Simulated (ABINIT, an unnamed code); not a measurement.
## Quasiparticle gap of Ca2H6Ru (Fm-3m) in ABINIT

Wanted: ground state, empty states, screening and self-energy for Ca2H6Ru (Fm-3m).

Main program and level: ABINIT 10.8.3; LDA and many-body steps on it, plane waves.

## 1. Set-up

Symmetry: Fm-3m, No. 225, cubic system. Conventional cell: a = 7.193 Å, b = 7.193 Å, c = 7.193 Å, α = 90.00°, β = 90.00°, γ = 90.00°. Nearest to Ca lie 12 H at 2.54 Å. H has 1 Ru at 1.71 Å and 4 H at 2.41 Å and 4 Ca at 2.54 Å nearest. Nearest to Ru lie 6 H at 1.71 Å. Farther neighbours are not listed.

The cell and positions are those that the Materials Project relaxed with its own functionals (PBE, PBE+U or r2SCAN), kept fixed.

## 2. Ground state

This step: ABINIT 10.8.3; DFT, LDA, plane waves, norm-conserving pseudopotentials.

The ground-state density comes first.

Input file run.abi:

```
acell 3*1.0 Angstrom
rprim 
  -0.000000000000 3.596686060000 3.596686060000
  3.596686060000 -0.000000000000 3.596686060000
  3.596686060000 3.596686060000 -0.000000000000
ntypat 3
znucl 20 1 44
natom 9
typat 1 1 2 2 2 2 2 2 3
xred 
  0.750000000000 0.750000000000 0.750000000000
  0.250000000000 0.250000000000 0.250000000000
  0.762900690000 0.762900690000 0.237099310000
  0.237099310000 0.762900690000 0.237099310000
  0.762900690000 0.237099310000 0.237099310000
  0.237099310000 0.237099310000 0.762900690000
  0.762900690000 0.237099310000 0.762900690000
  0.237099310000 0.762900690000 0.762900690000
  0.000000000000 0.000000000000 0.000000000000
pp_dirpath "pseudos"
pseudos "Ca.upf, H.upf, Ru.upf"
ecut 40
ngkpt 6 6 6
nshiftk 1
shiftk 0 0 0
kptopt 1
chksymbreak 0
nband 29
occopt 1
tolvrs 1e-10
nstep 60
prtwf 0
optforces 0
optstress 0
indata_prefix "in"
outdata_prefix "out"
tmpdata_prefix "tmp"
```

Command:

```sh
$ OMP_NUM_THREADS=1 mpirun -n 4 abinit run.abi > log
```

Numbers of over 12 decimals in the logs are rounded to 6 here.

The log of the run:

```text
.Version 10.8.3 of ABINIT. v10.8.2 released Aug 2026.

 Symmetries : space group Fm -3 m (#225); Bravais cF (face-center cubic)
================================================================================
 Values of the parameters that define the memory need of the present run
     intxc =       0    ionmov =       0      iscf =       7    lmnmax =       6
     lnmax =       6     mgfft =      60  mpssoang =       3    mqgrid =    3001
     natom =       9  nloc_mem =       1    nspden =       1   nspinor =       1
    nsppol =       1      nsym =      48    n1xccc =    2501    ntypat =       3
    occopt =       1   xclevel =       1
-    mband =          29        mffmem =           1         mkmem =           4
       mpw =        7613          nfft =      216000          nkpt =          16
================================================================================
  Rough estimation (10% accuracy) of disk space for files :
================================================================================

--------------------------------------------------------------------------------
------------- Echo of variables that govern the present computation ------------
--------------------------------------------------------------------------------
 -outvars: echo values of preprocessed input variables --------
            acell      1.8897261259E+00  1.8897261259E+00  1.8897261259E+00 Bohr

      chksymbreak           0
             ecut      4.00000000E+01 Hartree
-          fftalg         312

              ixc       -1012
              kpt      0.00000000E+00  0.00000000E+00  0.00000000E+00
                       1.66666667E-01  0.00000000E+00  0.00000000E+00
                       3.33333333E-01  0.00000000E+00  0.00000000E+00
                       5.00000000E-01  0.00000000E+00  0.00000000E+00
                       1.66666667E-01  1.66666667E-01  0.00000000E+00
                       3.33333333E-01  1.66666667E-01  0.00000000E+00
                       5.00000000E-01  1.66666667E-01  0.00000000E+00
                      -3.33333333E-01  1.66666667E-01  0.00000000E+00
                      -1.66666667E-01  1.66666667E-01  0.00000000E+00
   [... 5 further rows ...]
                      -3.33333333E-01  3.33333333E-01  1.66666667E-01
                      -3.33333333E-01  5.00000000E-01  1.66666667E-01
         kptrlatt        6    0    0      0    6    0      0    0    6
          kptrlen      5.76723499E+01
P           mkmem           4
            natom           9
            nband          29
            ngfft          60      60      60
             nkpt          16
            nstep          60
             nsym          48
           ntypat           3
              occ      2.000000  2.000000  2.000000  2.000000  2.000000  2.000000
                       2.000000  2.000000  2.000000  2.000000  2.000000  2.000000
                       2.000000  2.000000  2.000000  2.000000  2.000000  2.000000
                       2.000000  2.000000  2.000000  0.000000  0.000000  0.000000
                       0.000000  0.000000  0.000000  0.000000  0.000000
        optforces           0
        optstress           0
            prtwf           0
            rprim     -0.0000000000E+00  3.5966860600E+00  3.5966860600E+00
[...]
spgroup         225

           tolvrs      1.00000000E-10

             xred      7.5000000000E-01  7.5000000000E-01  7.5000000000E-01
[...]
znucl       20.00000    1.00000   44.00000

================================================================================

 chkinp: Checking input parameters for consistency.

================================================================================
== DATASET  1 ==================================================================
-   mpi_nproc: 4, omp_nthreads: 1 (-1 if OMP is not activated)

--- !DatasetInfo
iteration_state: {dtset: 1, }
dimensions: {natom: 9, nkpt: 16, mband: 29, nsppol: 1, nspinor: 1, nspden: 1, mpw: 7613, }
cutoff_energies: {ecut:  40.0, pawecutdg:  -1.0, }
electrons: {nelect:   4.20000000E+01, charge:   0.00000000E+00, occopt:   1.00000000E+00, tsmear:   1.00000000E-02, }

 Real(R)+Recip(G) space primitive vectors, cartesian coordinates (Bohr,Bohr^-1):
 R(1)=  0.0000000  6.7967516  6.7967516  G(1)= -0.0735646  0.0735646  0.0735646
 R(2)=  6.7967516  0.0000000  6.7967516  G(2)=  0.0735646 -0.0735646  0.0735646
 R(3)=  6.7967516  6.7967516  0.0000000  G(3)=  0.0735646  0.0735646 -0.0735646
 Unit cell volume ucvol=  6.2796320E+02 bohr^3
 Angles (23,13,12)=  6.00000000E+01  6.00000000E+01  6.00000000E+01 degrees

 getcut: wavevector=  0.0000  0.0000  0.0000  ngfft=  60  60  60
         ecut(hartree)=     40.000   => boxcut(ratio)=   2.19250

--- Pseudopotential description ------------------------------------------------
- Ca Generated using ONCVPSP code by D. R. Hamann
- 20.00000  10.00000  180309                  znucl, zion, pspdat
12 -1012 2 -1 1724                            pspcod,pspxc,lmax,lloc,mmax
     nproj     2     2     2
  pspatm : epsatm=   12.51424511
         --- l  ekb(1:nproj) -->
[...]
pspatm: atomic psp has been read  and splines computed

- H Generated using ONCVPSP code by D. R. Hamann
-  1.00000   1.00000  180309                  znucl, zion, pspdat
12 -1012 1 -1 1180                            pspcod,pspxc,lmax,lloc,mmax
     nproj     2     1     0
  pspatm : epsatm=    0.35439867
         --- l  ekb(1:nproj) -->
[...]
1   -0.275071
 pspatm: atomic psp has been read  and splines computed

- Ru Generated using ONCVPSP code by D. R. Hamann
- 44.00000  16.00000  180309                  znucl, zion, pspdat
12 -1012 2 -1 1548                            pspcod,pspxc,lmax,lloc,mmax
     nproj     2     2     2
  pspatm : epsatm=   20.30498890
         --- l  ekb(1:nproj) -->
[...]
pspatm: atomic psp has been read  and splines computed

   1.99331459E+03                                ecore*ucvol(ha*bohr**3)
--------------------------------------------------------------------------------

_setup2: Arith. and geom. avg. npw (full set) are    7588.042    7588.029

================================================================================

--- !BeginCycle
iteration_state: {dtset: 1, }
solver: {iscf: 7, nstep: 60, nline: 4, wfoptalg: 0, }
tolerances: {tolvrs: 1.00E-10, }

     iter   Etot(hartree)      deltaE(h)  residm     vres2
 ETOT  1  -181.97562597564    -1.820E+02 6.975E-02 4.180E+02
 ETOT  2  -181.79006920498     1.856E-01 2.216E-02 3.742E+03
 ETOT  3  -182.14052726700    -3.505E-01 8.996E-03 1.134E+02
 ETOT  4  -182.14979072612    -9.263E-03 8.391E-03 1.971E+00
 ETOT  5  -182.14999532588    -2.046E-04 7.255E-03 1.033E-01
 ETOT  6  -182.14999805545    -2.730E-06 3.856E-03 1.557E-02
 ETOT  7  -182.14999944379    -1.388E-06 2.411E-03 4.214E-04
 ETOT  8  -182.14999948445    -4.065E-08 2.072E-03 1.736E-05
 ETOT  9  -182.14999948604    -1.595E-09 9.332E-04 4.036E-07
 ETOT 10  -182.14999948608    -3.726E-11 2.750E-03 5.157E-08
 ETOT 11  -182.14999948608    -2.700E-12 8.499E-04 1.171E-11

 At SCF step   11       vres2   =  1.17E-11 < tolvrs=  1.00E-10 =>converged.

--- !ResultsGS
iteration_state: {dtset: 1, }
comment   : Summary of ground state results
lattice_vectors:
- [ -0.0000000,   6.7967516,   6.7967516, ]
- [  6.7967516,  -0.0000000,   6.7967516, ]
- [  6.7967516,   6.7967516,  -0.0000000, ]
lattice_lengths: [   9.61206,    9.61206,    9.61206, ]
lattice_angles: [ 60.000,  60.000,  60.000, ] # degrees, (23, 13, 12)
lattice_volume:   6.2796320E+02
convergence: {deltae: -2.700E-12, res2:  1.171E-11, residm:  8.499E-04, diffor:  0.000E+00, }
etotal    :  -1.82149999E+02
entropy   :   0.00000000E+00
fermie    :   1.58071027E-01
cartesian_stress_tensor: null
pressure_GPa: null
xred      :
- [  7.5000E-01,   7.5000E-01,   7.5000E-01, Ca]
- [  2.5000E-01,   2.5000E-01,   2.5000E-01, Ca]
- [  7.6290E-01,   7.6290E-01,   2.3710E-01,  H]
- [  2.3710E-01,   7.6290E-01,   2.3710E-01,  H]
- [  7.6290E-01,   2.3710E-01,   2.3710E-01,  H]
- [  2.3710E-01,   2.3710E-01,   7.6290E-01,  H]
- [  7.6290E-01,   2.3710E-01,   7.6290E-01,  H]
- [  2.3710E-01,   7.6290E-01,   7.6290E-01,  H]
- [  0.0000E+00,   0.0000E+00,   0.0000E+00, Ru]
cartesian_forces: null
force_length_stats: {min: null, max: null, mean: null, }

 Integrated electronic density in atomic spheres:
 ------------------------------------------------
 Atom  Sphere_radius  Integrated_density
[...]
================================================================================

 ----iterations are completed or convergence reached----

 Mean square residual over all n,k,spin=   64.884E-07; max=  84.988E-05
 reduced coordinates (array xred) for    9 atoms
[...]
0.762900690000      0.237099310000      0.237099310000
       0.237099310000      0.237099310000      0.762900690000
       0.762900690000      0.237099310000      0.762900690000
       0.237099310000      0.762900690000      0.762900690000
       0.000000000000      0.000000000000      0.000000000000
 rms dE/dt=  0.0000E+00; max dE/dt=  0.0000E+00; dE/dt below (all hartree)
    1       0.000000000000      0.000000000000      0.000000000000
    2       0.000000000000      0.000000000000      0.000000000000
    3       0.000000000000      0.000000000000      0.000000000000
    4       0.000000000000      0.000000000000      0.000000000000
    5       0.000000000000      0.000000000000      0.000000000000
    6       0.000000000000      0.000000000000      0.000000000000
    7       0.000000000000      0.000000000000      0.000000000000
    8       0.000000000000      0.000000000000      0.000000000000
    9       0.000000000000      0.000000000000      0.000000000000

 cartesian coordinates (angstrom) at end:
    1      5.395029     5.395029     5.395029
[...]
5      1.705544     3.596686     3.596686
    6      3.596686     3.596686     1.705544
    7      3.596686     5.487829     3.596686
    8      5.487829     3.596686     3.596686
    9      0.000000     0.000000     0.000000
 length scales=  1.889726125908  1.889726125908  1.889726125908 bohr
              =  1.000000000000  1.000000000000  1.000000000000 angstroms
 prteigrs : about to open file out_EIG
 Fermi (or HOMO) energy (hartree) =   0.15807   Average Vxc (hartree)=  -0.37664
 Eigenvalues (hartree) for nkpt=  16  k points:
 kpt#   1, nband= 29, wtk=  0.00463, kpt=  0.0000  0.0000  0.0000 (reduced coord)
  -2.42989   -1.33181   -1.33181   -1.33181   -1.26492   -1.26320   -0.57876   -0.57876
  -0.57876   -0.57318   -0.57318   -0.57318   -0.07507    0.02590    0.02590    0.09184
   0.09184    0.09184    0.15321    0.15321    0.15321    0.30747    0.30747    0.37112
   0.40113    0.40114    0.40115    0.44213    0.45430
 prteigrs : prtvol=0 or 1, do not print more k-points.

--- !EnergyTerms
iteration_state     : {dtset: 1, }
comment             : Components of total free energy in Hartree
kinetic             :  6.23200327299292E+01
hartree             :  4.88012421483678E+01
xc                  : -3.36865630874289E+01
Ewald energy        : -1.10165637359960E+02
psp_core            :  3.17425382918028E+00
local_psp           : -1.65949040939847E+02
non_local_psp       :  1.33557131936790E+01
total_energy        : -1.82149999486080E+02
total_energy_eV     : -4.95655399072097E+03
band_energy         : -2.33463055313830E+01

== END DATASET(S) ==============================================================
================================================================================

 -outvars: echo values of variables after computation  --------
           etotal     -1.8214999949E+02
            nband          29
             nkpt          16
          spgroup         225
 [... the other variables as echoed above ...]

 Calculation completed.
```

Run time: 41 s. Hardware: 4 MPI ranks of Intel Xeon Platinum 8488C (Sapphire Rapids), shared host; peak memory 0.53 GiB.

This step gave:

* total energy: -4956.5540 eV
* gap: 2.294 eV
* k of the valence top: -0.3333, 0.5, 0.1667
* k of the conduction bottom: 0.5, 0.5, 0
* least direct gap: 2.299 eV

The gap is indirect, with the least direct gap 0.006 eV higher.

(Part 1 of 3 ends here.)

[Paths, hosts, dates, memory and timing lines, banners, echoed tables and standing remarks are left out of the program output.]

[Logs are printed without paths, hosts, clocks, repeated set-up lines and the standing remarks that a program may print on its own settings, such as how far it seeks lower states.]

[Runs of the session that timed out or met a known fault of the program may be left out.]

[Hosts, paths, dates, database ids (printed as entryN), source tags and the programs' standing remarks are cut or masked in the printed files.]

[G0W0 gaps are taken among the corrected bands and points alone; a level outside them can change the order at an edge.]

[Where the unnamed code stands beside ABINIT at settings called matched, ABINIT's density can come from a denser mesh and the files from another edition; pairs whose starting gaps differed by over 0.03 eV were left out, so agreement reads better than it is.]
